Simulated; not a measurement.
# I_O (+1) in a 72-atom cell of ZnO (P6_3mc), part 2 of 2

Aim: the structure, spin and electronic states of I_O in ZnO (P6_3mc) with charge +1. The model is a cell of 72 host atoms with 1 O taken out and 1 I put in.

Plane-wave PAW DFT, r2SCAN; relaxation and single points of a defect supercell at fixed charge in a uniform background.

So far: Starting point; Relaxing the atoms, r2SCAN.

## (3) Levels and charges at this geometry

Level of this step: plane-wave PAW DFT, r2SCAN; single point of a charged defect supercell on the structure relaxed with r2SCAN; PAW set soft_1.

Defect states can disperse in a cell of this size, so the energy is taken again at a 2×2×2 shifted mesh, on the relaxed structure. This run also reports how far each state near the gap is spread.

The sampling is now a 2×2×2 shifted mesh.

Input file qp1.point/input.yaml:

```yaml
crystal:
  checkpoint: "../qp1.relax.run"
  host: checkpoint
total_charge: 1
basis:
  ecutwfc: 500
  xc_grid: 2
hamiltonian:
  xc: r2scan
  pseudopotentials: { kind: paw, paw: { folder: soft_1 } }
kpoints:
  mp_grid: { grid: [2, 2, 2], shift: [0.5, 0.5, 0.5] }
scf:
  occupations: { method: fermi_dirac, width: 0.01 }
  max_iter: 60
output:
  forces: true
  eigenvalues: true
  charged_corrections:
    epsilon: [5.3, 5.3, 5.34]
    static_epsilon: [10.07, 10.07, 10.93]
    defect_position: [0.555556, 0.444444, 0.439946]
  eigenstates: { localisation: true }
  populations: true
  band_densities: [{ bands: [v1, v1] }, { bands: [c1, c1] }]
  write_density: true
  write_potential: true
  volumetric_format: npy
checkpoint:
  read: "../qp1.relax.run"
  write: "../qp1.point.run"
  compress: false
  write_wavefunctions: false
  write_every: 100000
```

The run is started by

```
$ dft run input.yaml --threads 8 --pin off --max-ram 15073MiB --backend cpu --events-out ev --progress --plain --runs-dir out
```

Numbers of over 12 decimals in the logs are rounded to 6 here.

Output:

```text
[...]
crystal.checkpoint: the structure is that of <dir>, a `relax` run, at its step 9: its result, under r2scan at a charge of 1 e; 72 atoms read, 0 with a starting moment; crystal.structure_sha256 for this input is
[...]
Crystal: 72 atoms, lattice volume = 850.248 Å³
Basis set: ecut = 500 eV, 21561 PW (Γ), exchange–correlation on 144×144×160 points (8 copies of the dense FFT grid, shifted against one another)
Bands: 401, of which v1, the nominal top of the filled ones, is band 329 counted from 1 (328 counted from 0)
Symmetry: 1 space group operations
[...]
k-points: 4 of 8 (time reversal used)
[...]
SCF iter   8: F=-147184.015345 eV  HF=-147184.015345 eV  |F-HF|=4.95e-9  |Δ(HF+E_count)|=   6.52e-9  Δρ=8.73e-7  dr2=8.73e-9  dr2_τ=1.36e-10  ethr=1.52e-11  ⟨swp⟩=11.0  Hψ=11033  notcnv=0
SCF 1 converged in 8 iterations: F = -147184.015345 eV  dr2 = 8.73e-9
[...]
SCF converged after 8 iterations
Free energy (F): -147184.015345 eV
[...]
Internal energy: -147184.015345 eV  (E = F + TS)
E sigma→0 (E₀):  -147184.015345 eV
Fermi energy:    8.367039 eV
[...]
--- Forces (eV/Å), atoms counted from 1 ---
  atom   1  Zn    -0.01265826     0.00222394     0.00951817
  atom   2  Zn     0.01151495    -0.00696789     0.00117218
  atom   3  O     -0.00343731    -0.00224506    -0.00246024
  [... 23 atoms left out ...]
  atom  27  O     -0.00912399     0.00042894    -0.00746041
  [... 2 atoms left out ...]
  atom  30  Zn     0.00750770    -0.01241912     0.01312364
  [... 2 atoms left out ...]
  atom  33  Zn    -0.00263232     0.00194353    -0.00789670
  [... 1 atom left out ...]
  atom  35  I     -0.00650790     0.00291667    -0.02729543
  [... 1 atom left out ...]
  atom  37  Zn    -0.00703031     0.00455819     0.01333757
  atom  38  Zn    -0.00277339     0.00131566     0.00673621
  [... 20 atoms left out ...]
  atom  59  O     -0.00289209     0.00896833    -0.00712590
  [... 2 atoms left out ...]
  atom  62  Zn     0.01569752    -0.00119242     0.01436253
  [... 4 atoms left out ...]
  atom  67  O      0.00146996     0.00550490    -0.00204142
  [... 5 atoms left out ...]
  max |Σ_I F_I| component: 1.40e-2 eV/Å
[...]
F Makov-Payne    = n/a  (the rows are of the electrons' constant alone; dft place-levels tells what screens the charge)
[...]
--- Band table (eV) ---
[...]
[... further k-points left out ...]
--- Löwdin populations: 72 sites ---
  site symbol       q [e]
     0     Zn     10.5106
     1     Zn     10.5107
     2      O      7.3100
  [... 23 atoms left out ...]
    26      O      7.3101
  [... 2 atoms left out ...]
    29     Zn     10.5636
  [... 2 atoms left out ...]
    32     Zn     10.5493
  [... 1 atom left out ...]
    34      I     17.4485
  [... 1 atom left out ...]
    36     Zn     10.5181
    37     Zn     10.5636
  [... 20 atoms left out ...]
    58      O      7.3101
  [... 2 atoms left out ...]
    61     Zn     10.5636
  [... 4 atoms left out ...]
    66      O      7.3100
  [... 5 atoms left out ...]
  spilling = 0.009058 (of n_electrons = 658.000000)
--- Band densities, each state counted as filled ---
  window                                       electrons  max residual (eV)  cut levels
  bands: [v1, v1]                               2.000000             1.7e-9           0
  bands: [c1, c1]                               2.000000             7.5e-5           0
```

Elapsed: 1.8 min, on 8 threads of Arm Neoverse V2, shared host; peak memory 7.7 GiB; 14 min of CPU time.

The column dr2 measures how far the density is from self-consistency, as an energy; F and HF (Harris–Foulkes) agree once it is small.

Under r2SCAN at a 2×2×2 shifted mesh the largest force component on this structure is 0.03 eV/Å.

From eigenstates.tsv, first k-point; energies on the run's zero. The participation number counts the atoms that a state is spread over, of 72; bands count from 0.

```
spin  band  energy (eV)  occupation  participation  largest share on  share
both   323        6.933        2.00           50.4               I35   0.05
both   324        6.939        2.00           48.9               O44   0.04
both   325        6.980        2.00           53.0               O11   0.04
both   326        6.986        2.00           52.5               I35   0.04
both   327        7.107        2.00           59.4               O60   0.03
both   328        7.184        2.00           59.3               O52   0.03
both   329       10.015        0.00           69.9               O24   0.02
both   330       10.829        0.00           58.2              Zn29   0.03
both   331       10.935        0.00           57.8              Zn37   0.03
both   332       11.199        0.00           66.9               O23   0.02
both   333       11.756        0.00           58.3               O52   0.03
```

Under r2SCAN at the first k-point of a 2×2×2 shifted mesh, the highest filled state is spread over 59 of 72 atoms, and the lowest empty one, 2.83 eV above it, is spread over 70 of 72 atoms.

Löwdin populations of the atoms near the centre, and their excess over far atoms of the same element, which can also hold differences between inequivalent host sites (the log counts sites from 0):

```
atom  distance from the centre (Å)  electrons  excess
 I35                          0.15     17.448       -
Zn62                          2.47     10.564   0.049
Zn30                          2.48     10.564   0.049
Zn38                          2.49     10.564   0.049
Zn33                          2.77     10.549   0.035
Zn37                          3.25     10.518   0.003
 O59                          3.28      7.310  -0.003
 O67                          3.28      7.310  -0.003
```

Smooth density of the highest filled band in the ac plane at fractional y = 0.444, through the centre, with atoms of Zn and O and I within 0.45 Å of it.

Values in units of 1e-2 Å⁻³, 13 rows by 16 columns, each cell a mean:
```
0.1 0.1 1.2 3.4 1.8 0.1 0.0 0.3 2.0 2.1 0.4 0.0 0.1 1.6 3.3 1.3
0.0 0.0 0.2 0.3 0.3 0.1 0.0 0.1 0.2 0.1 0.1 0.0 0.0 0.3 0.3 0.3
0.0 0.0 0.1 0.9 0.2 0.0 0.0 0.0 0.3 0.4 0.0 0.0 0.0 0.1 0.9 0.1
0.1 0.1 0.2 1.6 0.4 0.1 0.1 0.0 0.6 0.7 0.0 0.1 0.1 0.2 1.6 0.2
0.1 0.1 0.0 0.0 0.0 0.0 0.1 0.0 0.0 0.0 0.0 0.1 0.0 0.0 0.0 0.0
0.0 0.0 0.0 0.0 0.0 0.0 0.0 0.0 0.0 0.0 0.0 0.0 0.0 0.0 0.0 0.0
0.1 0.1 0.5 1.0 0.8 0.1 0.1 0.3 0.1 0.1 0.3 0.1 0.1 0.8 1.0 0.6
0.1 0.1 1.1 2.6 1.7 0.1 0.1 0.5 0.6 0.6 0.5 0.2 0.1 1.4 2.6 1.4
0.0 0.0 0.1 0.0 0.0 0.0 0.1 0.2 0.1 0.0 0.2 0.1 0.0 0.0 0.0 0.1
0.1 0.1 0.3 4.2 1.7 0.1 0.1 0.0 0.0 0.0 0.0 0.1 0.1 1.2 4.6 0.4
0.3 0.3 0.1 0.4 0.2 0.2 0.3 0.1 2.1 2.6 0.2 0.3 0.2 0.1 0.4 0.1
0.0 0.0 0.0 0.0 0.0 0.1 0.1 0.0 0.1 0.1 0.0 0.1 0.1 0.0 0.0 0.0
0.0 0.1 0.1 0.0 0.1 0.0 0.0 0.0 0.1 0.1 0.0 0.0 0.0 0.1 0.0 0.1
```
Columns run along a (9.7 Å), rows up along c (10.4 Å). Atoms in or near the plane, at fractional coordinates: Zn at (0.22, 0.25), O at (0.22, 0.44), Zn at (0.21, 0.75), O at (0.21, 0.94), Zn at (0.56, 0.17), I at (0.55, 0.43), Zn at (0.56, 0.75), O at (0.55, 0.95), Zn at (0.89, 0.25), O at (0.89, 0.44), Zn at (0.89, 0.75), O at (0.89, 0.94).

Smooth density of the lowest empty band in the ac plane at fractional y = 0.444, through the centre, with atoms of Zn and O and I within 0.45 Å of it.

Values in units of 1e-2 Å⁻³, 13 rows by 16 columns, each cell a mean:
```
0.1 0.2 0.4 2.3 0.8 0.1 0.2 0.1 1.9 2.1 0.2 0.2 0.2 0.6 2.4 0.5
0.2 0.2 0.1 0.6 0.2 0.2 0.2 0.2 0.4 0.4 0.1 0.2 0.2 0.2 0.6 0.2
0.3 0.3 0.2 0.2 0.2 0.2 0.2 0.4 0.3 0.3 0.3 0.2 0.2 0.2 0.2 0.2
0.1 0.1 0.2 0.4 0.2 0.1 0.1 0.2 0.4 0.4 0.2 0.1 0.1 0.2 0.4 0.2
0.1 0.1 0.2 0.4 0.3 0.1 0.1 0.1 0.3 0.3 0.1 0.1 0.1 0.3 0.4 0.2
0.2 0.2 0.2 0.2 0.2 0.2 0.1 0.1 0.1 0.1 0.1 0.1 0.2 0.2 0.2 0.2
0.1 0.2 0.2 1.4 0.4 0.1 0.0 0.1 0.3 0.3 0.1 0.0 0.1 0.3 1.4 0.3
0.1 0.1 0.3 1.7 0.5 0.0 0.0 0.2 0.2 0.2 0.2 0.0 0.0 0.3 1.8 0.4
0.2 0.2 0.2 0.1 0.1 0.1 0.1 0.1 0.1 0.1 0.1 0.0 0.1 0.2 0.1 0.2
0.1 0.1 0.2 0.4 0.2 0.2 0.1 0.1 0.1 0.1 0.1 0.1 0.2 0.2 0.4 0.2
0.1 0.1 0.1 0.2 0.2 0.1 0.1 0.1 0.3 0.3 0.1 0.1 0.1 0.1 0.2 0.1
0.2 0.2 0.2 0.2 0.1 0.1 0.1 0.2 0.2 0.2 0.2 0.1 0.1 0.1 0.2 0.2
0.3 0.3 0.1 0.1 0.1 0.2 0.3 0.2 0.2 0.2 0.2 0.3 0.2 0.1 0.1 0.1
```
Columns run along a (9.7 Å), rows up along c (10.4 Å). Atoms in or near the plane, at fractional coordinates: Zn at (0.22, 0.25), O at (0.22, 0.44), Zn at (0.21, 0.75), O at (0.21, 0.94), Zn at (0.56, 0.17), I at (0.55, 0.43), Zn at (0.56, 0.75), O at (0.55, 0.95), Zn at (0.89, 0.25), O at (0.89, 0.44), Zn at (0.89, 0.75), O at (0.89, 0.94).

Electrostatic potential energy in the ac plane at fractional y = 0.444, through the centre, with atoms of Zn and O and I within 0.45 Å of it. With pseudopotentials it is smooth inside the atoms' cores, unlike the true potential.

Ten even steps from '_' (-51 eV) to '@' (12 eV), each cell a mean:
```
@@%%@@@@##----**@@@@%%@@@@##--::++@@@@%%%%@@%%==--==%%
@@@@@@@@**::::++@@@@@@@@@@##--::==@@@@@@@@@@##--::==%%
@@@@@@@@%%**++%%@@@@@@@@@@@@##**%%@@@@@@@@@@@@**++##@@
@@@@@@@@@@%%##%%@@@@@@@@@@@@%%%%%%@@@@@@@@@@@@%%##%%@@
@@@@@@%%++::::==%%@@@@@@@@**--::==%%@@@@@@@@**--::--##
@@@@@@##--____..**@@@@@@%%--____..**@@@@@@%%==______++
@@@@@@%%==____--##@@@@@@%%==..__::##@@@@@@@@++..__::**
@@@@@@@@%%**++##@@@@@@@@@@%%**++##@@@@@@@@@@%%**++**%%
@@@@@@@@@@@@@@@@@@@@@@@@@@@@@@@@@@@@@@@@@@@@@@@@@@@@@@
@@@@@@@@@@@@@@@@@@@@@@@@@@@@@@@@@@@@@@@@@@@@@@@@@@@@@@
@@@@@@@@@@@@@@@@@@@@@@@@@@@@@@@@@@@@@@@@@@@@@@@@@@@@@@
@@%%%%@@@@%%%%@@@@@@@@@@@@##++++**%%@@@@@@@@@@%%%%@@@@
@@%%%%@@##----**@@@@@@@@##--==++--++%%@@@@@@%%==--++%%
@@@@@@@@**::::++@@@@@@@@**--##@@++==%%@@@@@@##--::==%%
@@@@@@@@%%**++%%@@@@@@@@##--==**--++%%@@@@@@@@**++##@@
@@@@@@@@@@%%%%%%@@@@@@@@@@##++==++%%@@@@@@@@@@%%%%%%@@
@@@@@@@@##--::==%%@@@@@@@@@@%%%%@@@@@@@@@@@@**--::==%%
@@@@@@%%==____..++@@@@@@@@%%####%%@@@@@@@@%%--____..**
@@@@@@%%++____::**@@@@@@@@++::..--##@@@@@@%%==____::**
@@@@@@@@%%++++**%%@@@@@@%%--____..**@@@@@@@@%%++++**@@
@@@@@@@@@@@@@@@@@@@@@@@@%%++..__::##@@@@@@@@@@@@@@@@@@
@@@@@@@@@@@@@@@@@@@@@@@@@@%%****##@@@@@@@@@@@@@@@@@@@@
@@@@@@@@@@@@@@@@@@@@@@@@@@@@@@@@@@@@@@@@@@@@@@@@@@@@@@
@@%%%%@@@@%%%%@@@@@@%%@@@@@@%%##@@@@@@%%%%@@@@@@%%@@@@
```
Columns run along a (9.7 Å; values clipped at the 3rd and 97th percentile), rows up along c (10.4 Å). Atoms in or near the plane, at fractional coordinates: Zn at (0.22, 0.25), O at (0.22, 0.44), Zn at (0.21, 0.75), O at (0.21, 0.94), Zn at (0.56, 0.17), I at (0.55, 0.43), Zn at (0.56, 0.75), O at (0.55, 0.95), Zn at (0.89, 0.25), O at (0.89, 0.44), Zn at (0.89, 0.75), O at (0.89, 0.94).

## (4) What came out

- charge: +1
- total moment: none, the run has no spin polarisation
- energy gained in the first finished relaxation of this state as set up: 14.06 eV, from the randomly displaced start
- largest displacement from the ideal sites: 0.79 Å
- neighbours of I35: Zn 2.53, Zn 2.53, Zn 2.54, Zn 2.62, O 3.25, O 3.26, O 3.26, O 3.28, O 3.28, O 3.29, O 3.29, O 3.29, O 3.29 Å
- move of I35 off its site: 0.14 Å
- highest filled state at the first k-point: spread over 59 of 72 atoms
- lowest empty state at the first k-point: 2.83 eV above it, spread over 70 of 72 atoms

**Reading.** At charge +1 the cell relaxes by 14.06 eV from its start (a figure that depends in part on that start) in its first finished relaxation; after the last one (r2SCAN) atoms stand up to 0.79 Å from the ideal sites; at the first k-point the highest filled state is spread over 59 of 72 atoms and the lowest empty one lies 2.83 eV above it. The energy fell by 14.058 eV from the randomly displaced start; against the sites as typed, Zn33 ends farthest off, by 0.79 Å, once the mean shift is taken out. Keep in mind: r2SCAN makes the gap too small and tends to spread out bound carriers; spin–orbit coupling, which can matter with heavy atoms, is left out.

[Logs are printed without paths, hosts, clocks, repeated set-up lines and the standing remarks that a program may print on its own settings, such as how far it seeks lower states.]

[Hosts, paths, dates, database ids (printed as entryN), source tags and the programs' standing remarks are cut or masked in the printed files.]

[A defect's name tells the site on which it was built; relaxed atoms can leave that site.]

[For some hosts the program warned that the k-mesh of the response run may be too coarse for force constants and the static dielectric constant; such warnings are not shown here.]
